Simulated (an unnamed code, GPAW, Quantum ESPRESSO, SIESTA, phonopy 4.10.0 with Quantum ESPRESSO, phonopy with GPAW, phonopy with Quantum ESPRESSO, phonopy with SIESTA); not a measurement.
## GaN (P6_3mc): zone-centre modes from displaced atoms

Wanted: relaxed cell and Γ modes of GaN (P6_3mc), from more than one program.

Program: Quantum ESPRESSO 7.5. Level of theory: DFT LDA, scalar-relativistic, plane waves, JTH PAW pseudopotentials (first level). Results are calculated unless marked as measured.

The database entry behind the starting cell differs from later determinations by our own check (about 0.3 % short, ideal inner coordinate), so it need not match the best structure at ambient conditions.

### 1. The starting structure

It takes space group P6_3mc (No. 186, hexagonal). The conventional cell has a = 3.180 Å, b = 3.180 Å, c = 5.166 Å, α = 90.00°, β = 90.00°, γ = 120.00°. Nearest to Ga lie 4 N at 1.94 to 1.95 Å. N has 4 Ga at 1.94 to 1.95 Å nearest. Farther neighbours and most contacts between anions are not listed.

### 2. A first look

A cheap run with smearing and empty bands tells whether the crystal has a gap, which sets the smearing width and the k meshes later on.

This step: DFT LDA, scalar-relativistic, plane waves, PAW; PAW set soft_1 (unnamed code).

Input file input.yaml:

```yaml
crystal:
  lattice:
    - [3.18, 0.0, 0.0]
    - [-1.59, 2.753960784, 0.0]
    - [0.0, 0.0, 5.166]
  atoms:
    - { symbol: Ga, position: [0.3333333333, 0.6666666667, 0.0] }
    - { symbol: Ga, position: [0.6666666667, 0.3333333333, 0.5] }
    - { symbol: "N", position: [0.3333333333, 0.6666666667, 0.375] }
    - { symbol: "N", position: [0.6666666667, 0.3333333333, 0.875] }
kpoints:
  mp_grid: { grid: [6, 6, 4] }
hamiltonian:
  xc: lda
  pseudopotentials: { kind: paw, paw: { folder: soft_1 }, xc_functional: pbe }
scf:
  occupations: { method: gaussian, width: 0.1 }
output:
  forces: true
  stress: true
  eigenvalues: true
```

On the command line:

```bash
$ dft run input.yaml --threads 4 --pin off --max-ram 9216MiB --backend cpu --events-out ev --progress --plain --runs-dir out
```

Numbers of over 12 decimals in the logs are rounded to 6 here.

Output:

```text
Engine: dft, aarch64-unknown-linux-gnu
Pseudopotentials: kind: paw
Pseudopotential: Ga, paw, valence charge 13, recommended cutoff 420 eV (normal), soft_1/Ga.paw
Pseudopotential: N, paw, valence charge 5, recommended cutoff 420 eV (normal), soft_1/N.paw
Functional definition: SPW92
  exchange = slater_x
  correlation = pw_c
Crystal: 4 atoms, lattice volume = 45.242 Å³
Basis set: ecut = 420 eV, 881 PW (Γ)
Bands: 22, of which v1, the nominal top of the filled ones, is band 18 counted from 1 (17 counted from 0)
Symmetry: 12 space group operations
Space group: P63mc (ITA 186), of the structure as read, at distance tolerance 3.6e-5 Å
k-points: 21 of 144 (time reversal used)
Non-local potential: Ga, projectors of the file, l = 0: 2, l = 1: 2, l = 2: 3, l = 3: 1
Non-local potential: N, projectors of the file, l = 0: 2, l = 1: 2, l = 2: 1
[...]
E_smearing   = -0.000000  (= −TS)
  E_closure    = -0.000000  (closes the sum)
  Σ components = -8164.176763   (vs F -8164.176763, Δ=0.00e0)
--- Forces (eV/Å), atoms counted from 1 ---
  atom   1  Ga    -0.00000000    -0.00000000    -0.12574712
  atom   2  Ga     0.00000000     0.00000000    -0.12574712
  atom   3  N      0.00000000     0.00000000     0.12574716
  atom   4  N      0.00000000    -0.00000000     0.12574716
  max |Σ_I F_I| component: 7.25e-8 eV/Å
--- Stress (GPa, compression-positive) ---
       -5.186287      -0.000000      -0.000000
        0.000000      -5.186287       0.000000
       -0.000000       0.000000      -3.117373
  P = ⅓ Tr σ = -4.4966 GPa (-44.966 kbar)
--- Band table (eV; the first three rows and the last of 21) ---
  k-point 0: bands = [... 14 lower, 8.3972, 9.4082, 9.4719, 9.4719, 11.4475, 13.6672, 18.5735, 19.2163]
  k-point 1: bands = [... 14 lower, 8.5470, 8.5470, 9.3072, 9.3072, 12.6089, 13.7813, 18.1842, 18.9182]
  k-point 2: bands = [... 14 lower, 8.9200, 8.9200, 8.9200, 8.9200, 13.7026, 13.7026, 17.8467, 17.8467]
  k-point 20: bands = [... 14 lower, 5.1892, 5.1892, 7.9466, 7.9466, 15.8485, 15.8485, 16.6585, 16.6585]
[key lines of the parts left out:]
SCF converged after 9 iterations
Free energy (F): -8164.176763 eV
Fermi energy:    10.461448 eV
```

Wall time 1.3 s (4 threads of Arm Neoverse V2, shared host); peak memory 0.31 GiB.

Numbers from this step:

```
pressure          : -4.497 GPa
gap on the k-mesh : 1.976 eV
volume per atom   : 11.31 Å³
```

A gap of 2.0 eV opens on this mesh, so the crystal is taken as an insulator; the start stands at -4.5 GPa.

### 3. Relaxing the cell, Quantum ESPRESSO LDA

A level has its own equilibrium cell, which is sought here; levels that aren't relaxed below take the first one's cell. Plane waves with JTH PAW potentials: the basis doesn't move with the atoms and converges with the cutoff.

This step: DFT LDA, scalar-relativistic, plane waves, JTH PAW pseudopotentials (Quantum ESPRESSO 7.5).

Input file relax.py:

```python
import os
import numpy as np
from ase.io import read, write
from ase.calculators.espresso import Espresso, EspressoProfile
from ase.constraints import FixSymmetry
from ase.optimize import BFGS
from ase.filters import FrechetCellFilter

def calculator(label):
    return Espresso(profile=EspressoProfile(command='mpirun -n 4 pw.x -nk 4', pseudo_dir=os.path.abspath('pseudo')), directory=label,
                    pseudopotentials={'Ga': 'Ga.upf', 'N': 'N.upf'}, kpts=(9, 9, 6),
                    input_data=dict(ecutwfc=68.0, ecutrho=340.0, occupations='smearing', smearing='gaussian', degauss=0.002, conv_thr=1e-10,
                                    mixing_beta=0.7, electron_maxstep=200, tprnfor=True, tstress=True))

atoms = read('POSCAR')
atoms.set_constraint(FixSymmetry(atoms, symprec=1e-3))
atoms.calc = calculator('relax')
opt = BFGS(FrechetCellFilter(atoms), trajectory='relax.traj')
if not opt.run(fmax=0.002, steps=80):
    raise RuntimeError('relaxation not converged')
print('cell', atoms.cell.cellpar().round(4), 'volume per atom', round(atoms.get_volume() / len(atoms), 4))
```

Input file POSCAR:

```
Ga N 
 1.0000000000000000
     3.1800000000000002    0.0000000000000000    0.0000000000000000
    -1.5900000000000001    2.7539607840000002    0.0000000000000000
     0.0000000000000000    0.0000000000000000    5.1660000000000004
 Ga  N  
   2   2
Direct
  0.3333333332999999  0.6666666666999999  0.0000000000000000
  0.6666666667000001  0.3333333333000000  0.5000000000000000
  0.3333333332999999  0.6666666666999999  0.3750000000000000
  0.6666666667000001  0.3333333333000000  0.8750000000000001
```

On the command line:

```bash
$ python relax.py
```

Output:

```text
[banners, grids, parts of the stress and lines that vanish by symmetry left out]
[clock times left out]
Step          Energy          fmax
BFGS:    0    -8160.769127        0.363186
BFGS:    1    -8160.773724        0.305451
BFGS:    2    -8160.782815        0.098037
BFGS:    3    -8160.783304        0.073246
[...]
BFGS:    7    -8160.783750        0.003923
BFGS:    8    -8160.783759        0.000835
cell [  3.1519   3.1519   5.1391  90.      90.     120.    ] volume per atom 11.0539
```

Relaxation path:

```tsv
step	energy less that of the first step (eV)	largest force (eV/Å)	volume (Å³)
1	0.0000	0.1258	45.24
2	-0.0046	0.0769	45.09
3	-0.0137	0.0985	44.37
4	-0.0142	0.0736	44.32
5	-0.0146	0.0002	44.21
6	-0.0146	0.0017	44.21
7	-0.0146	0.0060	44.21
8	-0.0146	0.0039	44.21
9	-0.0146	0.0008	44.22
```

```tsv
conventional cell, symmetrised	before	after	change
a (Å)	3.180	3.152	-0.9 %
b (Å)	3.180	3.152	-0.9 %
c (Å)	5.166	5.139	-0.5 %
volume (Å³/atom)	11.31	11.05	-2.3 %
```

Final coordinates:

```xyz
4
Lattice="3.1519 0.0000 0.0000 -1.5760 2.7297 0.0000 0.0000 0.0000 5.1391" Properties=species:S:1:pos:R:3 pbc="T T T"
Ga    0.0000    1.8198   -0.0036
Ga    1.5760    0.9099    2.5660
N     0.0000    1.8198    1.9307
N     1.5760    0.9099    4.5003
```

Worked out from the results:

```
volume per atom : 11.05 Å³
```

The cutoff is raised for this step, since the stress converges more slowly than the forces and a low one would shrink the cell.

### 4. Forces on displaced atoms, Quantum ESPRESSO LDA (own cell)

At the zone centre all cells move alike, so single atoms of the unit cell are moved, by 0.02 Å along the few directions that symmetry leaves unlike.

Input file forces.py:

```python
import os
import numpy as np
from ase.io import read, write
from ase.calculators.espresso import Espresso, EspressoProfile
from glob import glob

def calculator(label):
    return Espresso(profile=EspressoProfile(command='mpirun -n 4 pw.x -nk 4', pseudo_dir=os.path.abspath('pseudo')), directory=label,
                    pseudopotentials={'Ga': 'Ga.upf', 'N': 'N.upf'}, kpts=(9, 9, 6),
                    input_data=dict(ecutwfc=50.0, ecutrho=250.0, occupations='smearing', smearing='gaussian', degauss=0.002, conv_thr=1e-10,
                                    mixing_beta=0.7, electron_maxstep=200, tprnfor=True, tstress=False))

forces = []
for name in sorted(glob('POSCAR-*')):
    atoms = read(name, format='vasp')
    atoms.calc = calculator(name.replace('POSCAR', 'disp'))
    forces.append(atoms.get_forces())
    print(name, 'energy', round(atoms.get_potential_energy(), 6), 'eV  largest force', round(float(abs(forces[-1]).max()), 5), 'eV/A', flush=True)
np.save('forces.npy', np.array(forces))
```

Input file POSCAR:

```
Ga N 
 1.0000000000000000
     3.1519407976763700    0.0000000000000000    0.0000000000000000
    -1.5759703988381850    2.7296608020123241    0.0000000000000000
     0.0000000000000000    0.0000000000000000    5.1390982000000003
 Ga  N  
   2   2
Direct
  0.3333333333333333  0.6666666666666666 -0.0006948000000000
  0.6666666666666666  0.3333333333333333  0.4993052000000000
  0.3333333333333333  0.6666666666666666  0.3756948000000000
  0.6666666666666666  0.3333333333333333  0.8756948000000000
```

Input file displace.py:

```python
import phonopy
from phonopy.interface.calculator import read_crystal_structure, write_supercells_with_displacements

cell, info = read_crystal_structure('POSCAR', interface_mode='vasp')
ph = phonopy.Phonopy(cell, supercell_matrix=[1, 1, 1], primitive_matrix='P')
ph.generate_displacements(distance=0.02)
write_supercells_with_displacements('vasp', ph.supercell, ph.supercells_with_displacements)
ph.save('phonopy_disp.yaml')
print(len(ph.supercells_with_displacements), 'displaced supercells of', len(ph.supercell), 'atoms')
```

On the command line:

```bash
$ python displace.py
$ python forces.py
```

Output:

```text
POSCAR-001 energy -8160.761985 eV  largest force 0.36495 eV/A
POSCAR-002 energy -8160.762022 eV  largest force 0.34784 eV/A
POSCAR-003 energy -8160.762308 eV  largest force 0.3134 eV/A
POSCAR-004 energy -8160.762281 eV  largest force 0.32818 eV/A
```

Hardware: 4 MPI ranks.

The largest force components lie between 0.31 and 0.36 eV/Å. The forces are taken at 50 Ry, well under the cutoff of the relaxation, so they carry a larger basis error.

### 5. From forces to phonons, Quantum ESPRESSO LDA (own cell)

Forces over shifts give the constants, symmetry fills in the rest, and the drift of the forces is removed so that the acoustic modes vanish at Γ.

Input file phonons.py:

```python
import numpy as np
import phonopy

ph = phonopy.load('phonopy_disp.yaml', produce_fc=False, is_nac=False)
f = np.load('forces.npy')
ph.forces = f - f.mean(axis=1, keepdims=True)
ph.produce_force_constants()
ph.symmetrize_force_constants()
ph.run_qpoints([[0, 0, 0]])
print('THz', np.round(ph.qpoints.frequencies[0], 3))
ph.set_irreps([0, 0, 0], degeneracy_tolerance=0.05)
ph.show_irreps()
```

On the command line:

```bash
$ python phonons.py
```

Output:

```text
THz [-0.    -0.     0.     4.181  4.181 10.096 16.165 16.818 16.818 17.107
 17.107 20.975]

-------------------------------
  Irreducible representations
-------------------------------
q-point: [0. 0. 0.]
Point group: 6mm
Point group at q-point: 6mm

Original rotation matrices:

     1         2         3         4         5         6
 --------  --------  --------  --------  --------  --------
  1  0  0   1 -1  0   0 -1  0  -1  0  0  -1  1  0   0  1  0
  0  1  0   1  0  0   1 -1  0   0 -1  0  -1  0  0  -1  1  0
  0  0  1   0  0  1   0  0  1   0  0  1   0  0  1   0  0  1

     7         8         9        10        11        12
 --------  --------  --------  --------  --------  --------
  0  1  0   1  0  0   1 -1  0   0 -1  0  -1  0  0  -1  1  0
  1  0  0   1 -1  0   0 -1  0  -1  0  0  -1  1  0   0  1  0
  0  0  1   0  0  1   0  0  1   0  0  1   0  0  1   0  0  1

Transformation matrix:

 1.000 -0.000  0.000
 0.000  1.000  0.000
 0.000  0.000  1.000

Rotation matrices after transformation matrix:

     E        C6        C3        C2        C3        C6
 --------  --------  --------  --------  --------  --------
  1  0  0   1 -1  0   0 -1  0  -1  0  0  -1  1  0   0  1  0
  0  1  0   1  0  0   1 -1  0   0 -1  0  -1  0  0  -1  1  0
  0  0  1   0  0  1   0  0  1   0  0  1   0  0  1   0  0  1

    sgd       sgv       sgd       sgv       sgd       sgv
 --------  --------  --------  --------  --------  --------
  0  1  0   1  0  0   1 -1  0   0 -1  0  -1  0  0  -1  1  0
  1  0  0   1 -1  0   0 -1  0  -1  0  0  -1  1  0   0  1  0
  0  0  1   0  0  1   0  0  1   0  0  1   0  0  1   0  0  1

Character table:

  1 (  -0.000): Not found. Try adjusting tolerance value in IRREPS.
    ( 3,   0.0) ( 2,   0.0) ( 0,   0.0) ( 1, 180.0) ( 0,   0.0) ( 2,   0.0)
    ( 1,   0.0) ( 1,   0.0) ( 1,   0.0) ( 1,   0.0) ( 1,   0.0) ( 1,   0.0)

  4 (   4.181): E2
    ( 2,   0.0) ( 1, 180.0) ( 1, 180.0) ( 2,   0.0) ( 1, 180.0) ( 1, 180.0)
    ( 0,   0.0) ( 0,   0.0) ( 0,   0.0) ( 0,   0.0) ( 0,   0.0) ( 0,   0.0)

  6 (  10.096): B1
    ( 1,   0.0) ( 1, 180.0) ( 1,   0.0) ( 1, 180.0) ( 1,   0.0) ( 1, 180.0)
    ( 1, 180.0) ( 1,   0.0) ( 1, 180.0) ( 1,   0.0) ( 1, 180.0) ( 1,   0.0)

  7 (  16.165): A1
    ( 1,   0.0) ( 1,   0.0) ( 1,   0.0) ( 1,   0.0) ( 1,   0.0) ( 1,   0.0)
    ( 1,   0.0) ( 1,   0.0) ( 1,   0.0) ( 1,   0.0) ( 1,   0.0) ( 1,   0.0)

  8 (  16.818): E1
    ( 2,   0.0) ( 1,   0.0) ( 1, 180.0) ( 2, 180.0) ( 1, 180.0) ( 1,   0.0)
    ( 0,   0.0) ( 0,   0.0) ( 0,   0.0) ( 0,   0.0) ( 0,   0.0) ( 0,   0.0)

 10 (  17.107): E2
    ( 2,   0.0) ( 1, 180.0) ( 1, 180.0) ( 2,   0.0) ( 1, 180.0) ( 1, 180.0)
    ( 0,   0.0) ( 0,   0.0) ( 0,   0.0) ( 0,   0.0) ( 0,   0.0) ( 0,   0.0)

 12 (  20.975): B1
    ( 1,   0.0) ( 1, 180.0) ( 1,   0.0) ( 1, 180.0) ( 1,   0.0) ( 1, 180.0)
    ( 1, 180.0) ( 1,   0.0) ( 1, 180.0) ( 1,   0.0) ( 1, 180.0) ( 1,   0.0)
```

Worked out from the results:

```yaml
highest_optical_zone_centre_mode_no_lo_to_term: 699.6 cm⁻¹
lowest_optical_zone_centre_mode: 139.5 cm⁻¹
```

No LO-TO term; unit eigenvectors of the mass-weighted matrix. The modes at Γ (shares of kinetic energy by element, %):

```tsv
mode	frequency (cm⁻¹)	Ga %	N %
1	0.0	83	17
2	0.0	83	17
3	0.0	83	17
4	139.5	88	12
5	139.5	88	12
6	336.8	100	0
7	539.2	17	83
8	561.0	17	83
9	561.0	17	83
10	570.6	12	88
11	570.6	12	88
12	699.6	0	100
```

Displacements in mode 5 (139.5 cm⁻¹), the largest set to 1:
```
Ga1  0.14  1.00  0.00
Ga2 -0.14 -1.00  0.00
N3  -0.12 -0.82  0.00
N4   0.12  0.82  0.00
```

Displacements in mode 11 (570.6 cm⁻¹), the largest set to 1:
```
Ga1  0.17 -0.01  0.00
Ga2 -0.17  0.01  0.00
N3   1.00 -0.03  0.00
N4  -1.00  0.03  0.00
```

The lowest optical mode at Γ lies at 139 cm⁻¹.

### 6. Relaxing the cell, GPAW LDA

A level has its own equilibrium cell, which is sought here; levels that aren't relaxed below take the first one's cell. Plane waves don't move with the atoms and converge with the cutoff; the PAW setups add fixed atomic parts.

This step: DFT LDA, scalar-relativistic, plane waves, GPAW PAW setups (GPAW 26.7.0).

Input file relax.py:

```python
import os
import numpy as np
from ase.io import read, write
from gpaw import GPAW, PW, FermiDirac
from ase.constraints import FixSymmetry
from ase.optimize import BFGS
from ase.filters import FrechetCellFilter

def calculator(label):
    return GPAW(mode=PW(850), xc='LDA', kpts={'size': (9, 9, 6), 'gamma': True}, occupations=FermiDirac(0.01),
                convergence={'forces': 1e-4, 'density': 1e-7}, maxiter=200, txt=label + '.txt')

atoms = read('POSCAR')
atoms.set_constraint(FixSymmetry(atoms, symprec=1e-3))
atoms.calc = calculator('relax')
opt = BFGS(FrechetCellFilter(atoms), trajectory='relax.traj')
if not opt.run(fmax=0.002, steps=80):
    raise RuntimeError('relaxation not converged')
print('cell', atoms.cell.cellpar().round(4), 'volume per atom', round(atoms.get_volume() / len(atoms), 4))
```

POSCAR is that of step 4.

On the command line:

```bash
$ mpirun -n 4 gpaw python relax.py
```

Output:

```text
[clock times left out]
Step          Energy          fmax
BFGS:    0      -27.749833        0.652886
BFGS:    1      -27.766332        0.534394
BFGS:    2      -27.802258        0.028787
BFGS:    3      -27.802475        0.009137
BFGS:    4      -27.802494        0.011896
BFGS:    5      -27.802513        0.013850
BFGS:    6      -27.802519        0.011562
BFGS:    7      -27.802519        0.005496
BFGS:    8      -27.802518        0.002548
BFGS:    9      -27.802518        0.000372
cell [  3.1955   3.1955   5.1997  90.      90.     120.    ] volume per atom 11.4958
cell [  3.1955   3.1955   5.1997  90.      90.     120.    ] volume per atom 11.4958
cell [  3.1955   3.1955   5.1997  90.      90.     120.    ] volume per atom 11.4958
cell [  3.1955   3.1955   5.1997  90.      90.     120.    ] volume per atom 11.4958
```

The steps of the relaxation:

```tsv
step	energy less that of the first step (eV)	largest force (eV/Å)	volume (Å³)
1	0.0000	0.0043	44.22
2	-0.0165	0.0024	44.52
3	-0.0524	0.0141	45.91
4	-0.0526	0.0092	45.98
5	-0.0527	0.0058	45.99
6	-0.0527	0.0030	45.99
7	-0.0527	0.0058	45.99
8	-0.0527	0.0060	45.98
9	-0.0527	0.0030	45.98
10	-0.0527	0.0009	45.98
```

```tsv
conventional cell, symmetrised	before	after	change
a (Å)	3.152	3.196	+1.4 %
b (Å)	3.152	3.196	+1.4 %
c (Å)	5.139	5.200	+1.2 %
volume (Å³/atom)	11.05	11.50	+4.0 %
```

The relaxed structure:

```
Ga N
1.0
     3.19555    0.00000    0.00000
    -1.59777    2.76742    0.00000
     0.00000    0.00000    5.19971
Ga N
2 2
Direct
  0.33333 0.66667 0.99909
  0.66667 0.33333 0.49909
  0.33333 0.66667 0.37591
  0.66667 0.33333 0.87591
```

Numbers from this step:

| Item | Value |
| --- | --- |
| volume per atom | 11.50 Å³ |

Its volume is 4.0 % above that of the first level. The cutoff is raised for this step, since the stress converges more slowly than the forces and a low one would shrink the cell.

### 7. Forces on displaced atoms, GPAW LDA (own cell)

Input file forces.py:

```python
import os
import numpy as np
from ase.io import read, write
from gpaw import GPAW, PW, FermiDirac
from glob import glob
from ase.parallel import parprint, world

def calculator(label):
    return GPAW(mode=PW(650), xc='LDA', kpts={'size': (9, 9, 6), 'gamma': True}, occupations=FermiDirac(0.01),
                convergence={'forces': 1e-4, 'density': 1e-7}, maxiter=200, txt=label + '.txt')

forces = []
for name in sorted(glob('POSCAR-*')):
    atoms = read(name, format='vasp')
    atoms.calc = calculator(name.replace('POSCAR', 'disp'))
    forces.append(atoms.get_forces())
    parprint(name, 'energy', round(atoms.get_potential_energy(), 6), 'eV  largest force', round(float(abs(forces[-1]).max()), 5), 'eV/A', flush=True)
if world.rank == 0:
    np.save('forces.npy', np.array(forces))
```

Input file POSCAR:

```
Ga N 
 1.0000000000000000
     3.1955471687120998    0.0000000000000000    0.0000000000000000
    -1.5977735843560501    2.7674250270961163    0.0000000000000000
     0.0000000000000000    0.0000000000000000    5.1997055000000003
 Ga  N  
   2   2
Direct
  0.3333333333333333  0.6666666666666666 -0.0009108000000000
  0.6666666666666665  0.3333333333333333  0.4990892000000000
  0.3333333333333333  0.6666666666666666  0.3759108000000000
  0.6666666666666665  0.3333333333333333  0.8759107999999999
```

displace.py is that of step 4.

On the command line:

```bash
$ python displace.py
$ mpirun -n 4 gpaw python forces.py
```

Output:

```text
POSCAR-001 energy -27.618289 eV  largest force 0.39882 eV/A
POSCAR-002 energy -27.618362 eV  largest force 0.37677 eV/A
POSCAR-003 energy -27.618649 eV  largest force 0.34189 eV/A
POSCAR-004 energy -27.618598 eV  largest force 0.36077 eV/A
```

Numbers from this step:

| Property | Result |
| --- | --- |
| net force left over, by displaced cell | 2.60e-4, 2.70e-4, 5.70e-4, 1.00e-4 eV/Å |

The largest force components lie between 0.34 and 0.40 eV/Å. The forces are taken at 650 eV, well under the cutoff of the relaxation, so they carry a larger basis error.

[end of part 1 of 2]

[Host names and launcher messages were left out of these logs when they were recorded.]

[Logs are printed without paths, hosts, clocks, repeated set-up lines and the standing remarks that a program may print on its own settings, such as how far it seeks lower states.]

[Hosts, paths, dates, database ids (printed as entryN), source tags and the programs' standing remarks are cut or masked in the printed files.]
